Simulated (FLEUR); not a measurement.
# Collinear magnetic orders of CaNi5 with FLEUR, part 2 of 3

Wanted: the moments of CaNi5 and the energy of each order that was tried.

FLEUR MaX-R8.1; PBE; all-electron FLAPW, Dirac cores, scalar-relativistic bands.

So far. Step 2 (Order 1, typed as ferro +++++): After 35 cycles the largest moment stands at 0.443 μB.

## Step 3: Order 2, typed as ferri ++-+-

Another pattern of signs weighs the neighbour shells otherwise.

File inp.xml:

```
<?xml version="1.0" encoding="UTF-8" standalone="no"?>
<fleurInput fleurInputVersion="0.39">
   <comment>
      CaNi5
   </comment>
   <calculationSetup>
      <cutoffs Kmax="3.71" Gmax="11.1" GmaxXC="11.1" numbands="0"/>
      <scfLoop itmax="90" minDistance="0.00002" maxIterBroyd="15" imix="Anderson" alpha="0.05" precondParam="0.0" spinf="2.0" sdNocoIR="T"/>
      <coreElectrons ctail="T" frcor="F" kcrel="0" coretail_lmax="0"/>
      <xcFunctional name="pbe" relativisticCorrections="F"/>
      <magnetism jspins="2"/>
      <soc l_soc="F" theta="0.0" phi="0.0" spav="F"/>
      <expertModes spex="0" secvar="F"/>
      <geometryOptimization l_f="F" forcealpha="1.0" forcemix="BFGS" epsdisp="0.00001" epsforce="0.00001"/>
      <ldaU l_linMix="F" mixParam="0.05" spinf="1.0"/>
   </calculationSetup>
   <cell>
      <bzIntegration valenceElectrons="100.0" mode="hist" fermiSmearingEnergy="0.00293995">
         <kPointListSelection listName="default-1"/>
         <xi:include xmlns:xi="http://www.w3.org/2001/XInclude" href="kpts.xml"> </xi:include>
      </bzIntegration>
      <xi:include xmlns:xi="http://www.w3.org/2001/XInclude" href="sym.xml"> </xi:include>
      <bulkLattice scale="1.0">
         <bravaisMatrix>
            <row-1>    9.2122926459830357     0.0000000000188973     0.0000000000000000</row-1>
            <row-2>   -4.6061463230765556     7.9780794585583550     0.0000000000000000</row-2>
            <row-3>    0.0000000000000000     0.0000000000000000     7.3606117188989497</row-3>
         </bravaisMatrix>
      </bulkLattice>
   </cell>
   <atomSpecies>
      <species name="Calcium (Ca)" element="Ca" atomicNumber="20">
         <mtSphere radius="2.8" gridPoints="925" logIncrement="0.013"/>
         <atomicCutoffs lmax="10" lnonsphr="8"/>
         <electronConfig flipSpins="F">
            <coreConfig>(1s1/2) (2s1/2) (2p1/2) (2p3/2)</coreConfig>
            <valenceConfig>(3s1/2) (3p1/2) (3p3/2) (4s1/2)</valenceConfig>
         </electronConfig>
         <energyParameters s="4" p="4" d="3" f="4"/>
         <lo type="SCLO" l="0" n="3" eDeriv="0"/>
         <lo type="SCLO" l="1" n="3" eDeriv="0"/>
      </species>
      <species name="Nickel (Ni1.001" element="Ni" atomicNumber="28">
         <mtSphere radius="2.21" gridPoints="731" logIncrement="0.017"/>
         <atomicCutoffs lmax="8" lnonsphr="6"/>
         <electronConfig flipSpins="F">
            <coreConfig>(1s1/2) (2s1/2) (2p1/2) (2p3/2)</coreConfig>
            <valenceConfig>(3s1/2) (3p1/2) (3p3/2) (4s1/2) (3d3/2) (3d5/2)</valenceConfig>
            <stateOccupation state="(3d3/2)" spinUp="1.6" spinDown="1.6"/>
            <stateOccupation state="(3d5/2)" spinUp="2.9005" spinDown="1.8995"/>
         </electronConfig>
         <energyParameters s="4" p="4" d="3" f="4"/>
         <lo type="SCLO" l="0" n="3" eDeriv="0"/>
         <lo type="SCLO" l="1" n="3" eDeriv="0"/>
      </species>
      <species name="Nickel (Ni-1.001" element="Ni" atomicNumber="28">
         <mtSphere radius="2.21" gridPoints="731" logIncrement="0.017"/>
         <atomicCutoffs lmax="8" lnonsphr="6"/>
         <electronConfig flipSpins="F">
            <coreConfig>(1s1/2) (2s1/2) (2p1/2) (2p3/2)</coreConfig>
            <valenceConfig>(3s1/2) (3p1/2) (3p3/2) (4s1/2) (3d3/2) (3d5/2)</valenceConfig>
            <stateOccupation state="(3d3/2)" spinUp="1.6" spinDown="1.6"/>
            <stateOccupation state="(3d5/2)" spinUp="1.8995" spinDown="2.9005"/>
         </electronConfig>
         <energyParameters s="4" p="4" d="3" f="4"/>
         <lo type="SCLO" l="0" n="3" eDeriv="0"/>
         <lo type="SCLO" l="1" n="3" eDeriv="0"/>
      </species>
   </atomSpecies>
   <atomGroups>
      <atomGroup species="Calcium (Ca)">
         <relPos label="                   1">.0000000000 .0000000000 .0000000000</relPos>
         <force calculate="T" relaxXYZ="TTT"/>
      </atomGroup>
      <atomGroup species="Nickel (Ni1.001">
         <relPos label="                   2">1.000/2.000 .0000000000 1.000/2.000</relPos>
         <relPos label="                   3">1.000/2.000 1.000/2.000 1.000/2.000</relPos>
         <force calculate="T" relaxXYZ="TTT"/>
      </atomGroup>
      <atomGroup species="Nickel (Ni-1.001">
         <relPos label="                   4">.0000000000 1.000/2.000 1.000/2.000</relPos>
         <force calculate="T" relaxXYZ="TTT"/>
      </atomGroup>
      <atomGroup species="Nickel (Ni1.001">
         <relPos label="                   5">1.000/3.000 -1.000/3.000 .0000000000</relPos>
         <force calculate="T" relaxXYZ="TTT"/>
      </atomGroup>
      <atomGroup species="Nickel (Ni-1.001">
         <relPos label="                   6">-1.000/3.000 1.000/3.000 .0000000000</relPos>
         <force calculate="T" relaxXYZ="TTT"/>
      </atomGroup>
   </atomGroups>
   <output dos="F" band="F" slice="F">
      <bandDOS minEnergy="-.5*Htr" maxEnergy="0.5*Htr" sigma="0.015" storeEVData="T"/>
      <plotting iplot="0" polar="F">
         <plot TwoD="T" vec1="  1.0  0.0  0.0" vec2="  0.0  1.0  0.0" vec3="  0.0  0.0  1.0" zero="  0.0  0.0  0.0" file="plot"/>
      </plotting>
      <moessbauerParams electricFieldGradient="F" isomerShift="F" coreHyperfine="F" valenceHyperfine="F"/>
   </output>
</fleurInput>
```

File crystal.txt:

```
CaNi5
&input film=F cartesian=F /
4.87493532849  0.00000000001  0.00000000000
-2.43746766429  4.22181783630  0.00000000000
0.00000000000  0.00000000000  3.89506798000
1.8897261246
1.0 1.0 1.0

6
20 0.00000000000  0.00000000000  0.00000000000
28 0.50000000000  0.00000000000  0.50000000000 : 1.001
28 0.50000000000  0.50000000000  0.50000000000 : 1.001
28 0.00000000000  0.50000000000  0.50000000000 : -1.001
28 0.33333333000  0.66666666500  0.00000000000 : 1.001
28 0.66666667000  0.33333333500  0.00000000000 : -1.001

&kpt div1=8 div2=8 div3=8 gamma=T /
```

On the command line:

```sh
$ OMP_NUM_THREADS=1 inpgen -f crystal.txt > inpgen.log  # inp.xml is then edited as shown
$ OMP_NUM_THREADS=1 mpirun -n 4 fleur_MPI > fleur.log
```

Output:

```text
[banner, memory and clock lines left out]
Welcome to FLEUR        (www.flapw.de)
      MaX-Release 8.1          (www.max-centre.eu)

 ========== k-point set info ==========
 Selected k-point list: default-1
 k-point list type: mesh
 0 x 0 x 0
 Number of k points: 108

 ------------Calculation Setup---------------------------
 Number of PE/node        :            4
 Number of OMP-threads    :            1
 k-points in parallel     :            4
 pe's per k-point         :            1
 No of k-point loops      :           27
 Eigenvalue solver        :       lapack
 Number of basis functions:          524
 Approximate size of matrices (H+S) per k-point:         0.008 GB
 Iteration:     1   Distance:      19.17251882 me/bohr^3
 Iteration:     2   Distance:      17.84898737 me/bohr^3
 Iteration:     3   Distance:      15.46656881 me/bohr^3
 Iteration:     4   Distance:      13.96757071 me/bohr^3
 Iteration:     5   Distance:      10.66191333 me/bohr^3
 Iteration:     6   Distance:       5.61055483 me/bohr^3
 Iteration:     7   Distance:       5.23367326 me/bohr^3
 Iteration:     8   Distance:       2.76929152 me/bohr^3
 Iteration:     9   Distance:       2.79337944 me/bohr^3
 Iteration:    10   Distance:       1.77948398 me/bohr^3
[... 50 iterations left out ...]
 Iteration:    61   Distance:       0.00010390 me/bohr^3
 Iteration:    62   Distance:       0.00009877 me/bohr^3
 Iteration:    63   Distance:       0.00009849 me/bohr^3
 Iteration:    64   Distance:       0.00009856 me/bohr^3
 Iteration:    65   Distance:       0.00009843 me/bohr^3
 Iteration:    66   Distance:       0.00008960 me/bohr^3
 Iteration:    67   Distance:       0.00006419 me/bohr^3
 Iteration:    68   Distance:       0.00005940 me/bohr^3
 Iteration:    69   Distance:       0.00002405 me/bohr^3
 Iteration:    70   Distance:       0.00000989 me/bohr^3

 ********************************************************************
 Run finished successfully
 Stop message:
   all done
 ********************************************************************

--- out.xml (last complete iteration) ---
<iteration numberForCurrentRun="   70" overallNumber="   70">
         [... left out ...]
         <bandgap value="0.0105743104" units="eV"/>
         <sumValenceSingleParticleEnergies value="-90.6904651605" units="Htr"/>
         <FermiEnergy value="0.2814771583" units="Htr"/>
         <valenceDensity>
            <mtCharges spin="1">
               <mtCharge atomType="1" total="4.4461097" s="1.1000968" p="3.0750943" d="0.2431053" f="0.0204748"/>
               <mtCharge atomType="2" total="8.4687994" s="1.2162622" p="3.1606932" d="4.0790244" f="0.0097340"/>
               <mtCharge atomType="3" total="8.4687994" s="1.2162622" p="3.1606931" d="4.0790244" f="0.0097340"/>
               <mtCharge atomType="4" total="8.4705060" s="1.2098060" p="3.1516441" d="4.0976383" f="0.0086657"/>
               <mtCharge atomType="5" total="8.4705063" s="1.2098060" p="3.1516441" d="4.0976386" f="0.0086657"/>
            </mtCharges>
            <mtCharges spin="2">
               <mtCharge atomType="1" total="4.4461097" s="1.1000968" p="3.0750943" d="0.2431053" f="0.0204748"/>
               <mtCharge atomType="2" total="8.4687998" s="1.2162622" p="3.1606932" d="4.0790248" f="0.0097340"/>
               <mtCharge atomType="3" total="8.4687998" s="1.2162622" p="3.1606931" d="4.0790248" f="0.0097340"/>
               <mtCharge atomType="4" total="8.4705061" s="1.2098060" p="3.1516441" d="4.0976384" f="0.0086657"/>
               <mtCharge atomType="5" total="8.4705058" s="1.2098060" p="3.1516441" d="4.0976381" f="0.0086657"/>
            </mtCharges>
            <spinDependentCharge spin="1" total="49.9999997" interstitial="3.2064794" mtSpheres="46.7935203"/>
            <spinDependentCharge spin="2" total="50.0000003" interstitial="3.2064794" mtSpheres="46.7935209"/>
            <totalCharge value="100.0000000000"/>
         </valenceDensity>
         [... left out ...]
         <magneticMomentsInMTSpheres units="muBohr">
            <globalMagMoment atomType="1" vec="0.00000   0.00000   0.00000"/>
            <localMagMoment atomType="1" vec="0.00000   0.00000   0.00000"/>
            <globalMagMoment atomType="2" vec="0.00000   0.00000   0.00000"/>
            <localMagMoment atomType="2" vec="0.00000   0.00000   0.00000"/>
            <globalMagMoment atomType="3" vec="0.00000   0.00000   0.00000"/>
            <localMagMoment atomType="3" vec="0.00000   0.00000   0.00000"/>
            <globalMagMoment atomType="4" vec="0.00000   0.00000   0.00000"/>
            <localMagMoment atomType="4" vec="0.00000   0.00000   0.00000"/>
            <globalMagMoment atomType="5" vec="0.00000   0.00000   0.00000"/>
            <localMagMoment atomType="5" vec="0.00000   0.00000   0.00000"/>
         </magneticMomentsInMTSpheres>
         [... left out ...]
         <totalEnergy value="    -8284.5694184369" units="Htr">
            <sumOfEigenvalues value="    -4759.5792252081">
               <coreElectrons value="-4668.8887600476"/>
               <valenceElectrons value="-90.6904651605"/>
            </sumOfEigenvalues>
            <densityCoulombPotentialIntegral value="-12710.9714431670"/>
            <densityEffectivePotentialIntegral value="-13170.9605147503"/>
            <chargeDenXCDenIntegral value="-354.2188405707"/>
            <FockExchangeEnergyValence value="0.0000000000"/>
            <FockExchangeEnergyCore value="0.0000000000"/>
         [... left out ...]
            <tkbTimesEntropy value="0.0067795306"/>
            <freeEnergy value="-8284.5761979676"/>
            <extrapolationTo0K value="-8284.5728082022"/>
         </totalEnergy>
         <densityConvergence units="me/bohr^3">
            <chargeDensity spin="1" distance="0.0000057253"/>
            <chargeDensity spin="2" distance="0.0000054969"/>
            <overallChargeDensity distance="0.0000053148"/>
            <spinDensity distance="0.0000098865"/>
         </densityConvergence>
      </iteration>
```

Run time: 9.3 min. Hardware: 4 MPI ranks of Intel Xeon 6975P-C (Granite Rapids), shared host; peak memory 0.68 GiB; 37 min of CPU time.

The spin moment in the muffin-tin sphere vanishes on all atoms.

This step gave:

- free energy: -225434.8028 eV
- program's band gap on this mesh (in a metal only a level spacing): 0.01057 eV
- final state: non-magnetic

It lies 3.52 meV a seeded atom over the first start.

## Step 4: Start 3: ferri ++++-

Another pattern of signs weighs the neighbour shells otherwise.

inp.xml: that of step 3 with these lines changed.

```diff
@@ -24,4 +24,4 @@
          <bravaisMatrix>
-            <row-1>    9.2122926459830357     0.0000000000188973     0.0000000000000000</row-1>
-            <row-2>   -4.6061463230765556     7.9780794585583550     0.0000000000000000</row-2>
+            <row-1>    9.2122926460208294     0.0000000000377945     0.0000000000000000</row-1>
+            <row-2>   -4.6061463230387609     7.9780794585205603     0.0000000000000000</row-2>
             <row-3>    0.0000000000000000     0.0000000000000000     7.3606117188989497</row-3>
@@ -77,5 +77,2 @@
          <relPos label="                   3">1.000/2.000 1.000/2.000 1.000/2.000</relPos>
-         <force calculate="T" relaxXYZ="TTT"/>
-      </atomGroup>
-      <atomGroup species="Nickel (Ni-1.001">
          <relPos label="                   4">.0000000000 1.000/2.000 1.000/2.000</relPos>
```

File crystal.txt:

```
CaNi5
&input film=F cartesian=F /
4.87493532851  0.00000000002  0.00000000000
-2.43746766427  4.22181783628  0.00000000000
0.00000000000  0.00000000000  3.89506798000
1.8897261246
1.0 1.0 1.0

6
20 0.00000000000  0.00000000000  0.00000000000
28 0.50000000000  0.00000000000  0.50000000000 : 1.001
28 0.50000000000  0.50000000000  0.50000000000 : 1.001
28 0.00000000000  0.50000000000  0.50000000000 : 1.001
28 0.33333333333  0.66666666667  0.00000000000 : 1.001
28 0.66666666667  0.33333333333  0.00000000000 : -1.001

&kpt div1=8 div2=8 div3=8 gamma=T /
```

Output:

```text
[banner, memory and clock lines left out]
Welcome to FLEUR        (www.flapw.de)
      MaX-Release 8.1          (www.max-centre.eu)

 ========== k-point set info ==========
 Selected k-point list: default-1
 k-point list type: mesh
 0 x 0 x 0
 Number of k points: 52

 [... set-up left out ...]
 Iteration:     1   Distance:      17.51710883 me/bohr^3
 Iteration:     2   Distance:      16.37884522 me/bohr^3
 Iteration:     3   Distance:      14.29565524 me/bohr^3
 Iteration:     4   Distance:      12.18531360 me/bohr^3
 Iteration:     5   Distance:      11.59718296 me/bohr^3
[...]
<sumOfEigenvalues value="    -4759.5641735978">
               <coreElectrons value="-4668.8710648060"/>
               <valenceElectrons value="-90.6931087918"/>
            </sumOfEigenvalues>
         [... left out ...]
            <freeEnergy value="-8284.5768455506"/>
            <extrapolationTo0K value="-8284.5739535702"/>
         </totalEnergy>
         <densityConvergence units="me/bohr^3">
            <chargeDensity spin="1" distance="0.0000089843"/>
            <chargeDensity spin="2" distance="0.0000119143"/>
            <overallChargeDensity distance="0.0000107845"/>
            <spinDensity distance="0.0000181393"/>
         </densityConvergence>
      </iteration>
```

Wall time 2.9 min (4 MPI ranks); peak memory 0.48 GiB; 12 min of CPU time.

Spin moment in the muffin-tin sphere by atom:

| atom | spin moment in the muffin-tin sphere (μB) |
| --- | --- |
| Ca1 | -0.041 |
| Ni2 | 0.443 |
| Ni3 | 0.443 |
| Ni4 | 0.443 |
| Ni5 | 0.394 |
| Ni6 | 0.394 |

Numbers from this step:

```yaml
free_energy: -225434.8204 eV
program_s_band_gap_on_this_mesh_in_a_metal_only_a_level_spacing: 6.41e-4 eV
magnetization: 1.935 μB
final_state: ferromagnetic
```

The typed pattern was not kept: a seeded moment turned or collapsed.

It lies level with the first start, and its largest moment is 0.443 μB against 0.443 μB.

## Step 5: Order 4, typed as no spin polarisation

Without spin polarisation no moment can form, so the difference from the other runs is what forming moments gains.

inp.xml: that of step 4 with these lines changed.

```diff
@@ -10,3 +10,3 @@
       <xcFunctional name="pbe" relativisticCorrections="F"/>
-      <magnetism jspins="2"/>
+      <magnetism jspins="1"/>
       <soc l_soc="F" theta="0.0" phi="0.0" spav="F"/>
@@ -42,3 +42,3 @@
       </species>
-      <species name="Nickel (Ni1.001" element="Ni" atomicNumber="28">
+      <species name="Nickel (Ni)" element="Ni" atomicNumber="28">
          <mtSphere radius="2.21" gridPoints="731" logIncrement="0.017"/>
@@ -48,17 +48,4 @@
             <valenceConfig>(3s1/2) (3p1/2) (3p3/2) (4s1/2) (3d3/2) (3d5/2)</valenceConfig>
-            <stateOccupation state="(3d3/2)" spinUp="1.6" spinDown="1.6"/>
-            <stateOccupation state="(3d5/2)" spinUp="2.9005" spinDown="1.8995"/>
-         </electronConfig>
-         <energyParameters s="4" p="4" d="3" f="4"/>
-         <lo type="SCLO" l="0" n="3" eDeriv="0"/>
-         <lo type="SCLO" l="1" n="3" eDeriv="0"/>
-      </species>
-      <species name="Nickel (Ni-1.001" element="Ni" atomicNumber="28">
-         <mtSphere radius="2.21" gridPoints="731" logIncrement="0.017"/>
-         <atomicCutoffs lmax="8" lnonsphr="6"/>
-         <electronConfig flipSpins="F">
-            <coreConfig>(1s1/2) (2s1/2) (2p1/2) (2p3/2)</coreConfig>
-            <valenceConfig>(3s1/2) (3p1/2) (3p3/2) (4s1/2) (3d3/2) (3d5/2)</valenceConfig>
-            <stateOccupation state="(3d3/2)" spinUp="1.6" spinDown="1.6"/>
-            <stateOccupation state="(3d5/2)" spinUp="1.8995" spinDown="2.9005"/>
+            <stateOccupation state="(3d3/2)" spinUp="1.600000" spinDown="1.600000"/>
+            <stateOccupation state="(3d5/2)" spinUp="2.400000" spinDown="2.400000"/>
          </electronConfig>
@@ -74,3 +61,3 @@
       </atomGroup>
-      <atomGroup species="Nickel (Ni1.001">
+      <atomGroup species="Nickel (Ni)">
          <relPos label="                   2">1.000/2.000 .0000000000 1.000/2.000</relPos>
@@ -80,7 +67,4 @@
       </atomGroup>
-      <atomGroup species="Nickel (Ni1.001">
+      <atomGroup species="Nickel (Ni)">
          <relPos label="                   5">1.000/3.000 -1.000/3.000 .0000000000</relPos>
-         <force calculate="T" relaxXYZ="TTT"/>
-      </atomGroup>
-      <atomGroup species="Nickel (Ni-1.001">
          <relPos label="                   6">-1.000/3.000 1.000/3.000 .0000000000</relPos>
```

File crystal.txt:

```
CaNi5
&input film=F cartesian=F /
4.87493532851  0.00000000002  0.00000000000
-2.43746766427  4.22181783628  0.00000000000
0.00000000000  0.00000000000  3.89506798000
1.8897261246
1.0 1.0 1.0

6
20 0.00000000000  0.00000000000  0.00000000000
28 0.50000000000  0.00000000000  0.50000000000
28 0.50000000000  0.50000000000  0.50000000000
28 0.00000000000  0.50000000000  0.50000000000
28 0.33333333333  0.66666666667  0.00000000000
28 0.66666666667  0.33333333333  0.00000000000

&kpt div1=8 div2=8 div3=8 gamma=T /
```

Output:

```text
[banner, memory and clock lines left out]
Welcome to FLEUR        (www.flapw.de)
      MaX-Release 8.1          (www.max-centre.eu)

 ========== k-point set info ==========
 Selected k-point list: default-1
 k-point list type: mesh
 0 x 0 x 0
 Number of k points: 52

 [... set-up left out ...]
 Iteration:     1   Distance:      15.89912810 me/bohr^3
 Iteration:     2   Distance:      12.14881203 me/bohr^3
 Iteration:     3   Distance:       9.10926067 me/bohr^3
 Iteration:     4   Distance:       8.19881860 me/bohr^3
 Iteration:     5   Distance:       3.77045411 me/bohr^3
[...]
<FermiEnergy value="0.2814771326" units="Htr"/>
         [... left out ...]
         <totalEnergy value="    -8284.5694183076" units="Htr">
            <sumOfEigenvalues value="    -4759.5792271305">
               <coreElectrons value="-4668.8887600226"/>
               <valenceElectrons value="-90.6904671080"/>
            </sumOfEigenvalues>
         [... left out ...]
            <freeEnergy value="-8284.5761978393"/>
            <extrapolationTo0K value="-8284.5728080735"/>
         </totalEnergy>
         <densityConvergence units="me/bohr^3">
            <chargeDensity spin="1" distance="0.0000103205"/>
         </densityConvergence>
      </iteration>
```

It took 30 s on 4 MPI ranks; peak memory 0.31 GiB; 2 min of CPU time.

Numbers from this step:

```yaml
free_energy: -225434.8028 eV
program_s_band_gap_on_this_mesh_in_a_metal_only_a_level_spacing: 0.01057 eV
final_state: non-magnetic (no spin polarisation)
```

It lies 3.53 meV a seeded atom over the first start.

(Part 2 of 3 ends here.)

[Logs and program files are shortened in this print: banners, set-up blocks, solver, clock and traceback lines can be left out without a mark of their own.]

[Logs are printed without paths, hosts, clocks, repeated set-up lines and the standing remarks that a program may print on its own settings, such as how far it seeks lower states.]

[Hosts, paths, dates, database ids (printed as entryN), source tags and the programs' standing remarks are cut or masked in the printed files.]

[Where a cell is said to come from a database of computed structures, the database is the Materials Project.]
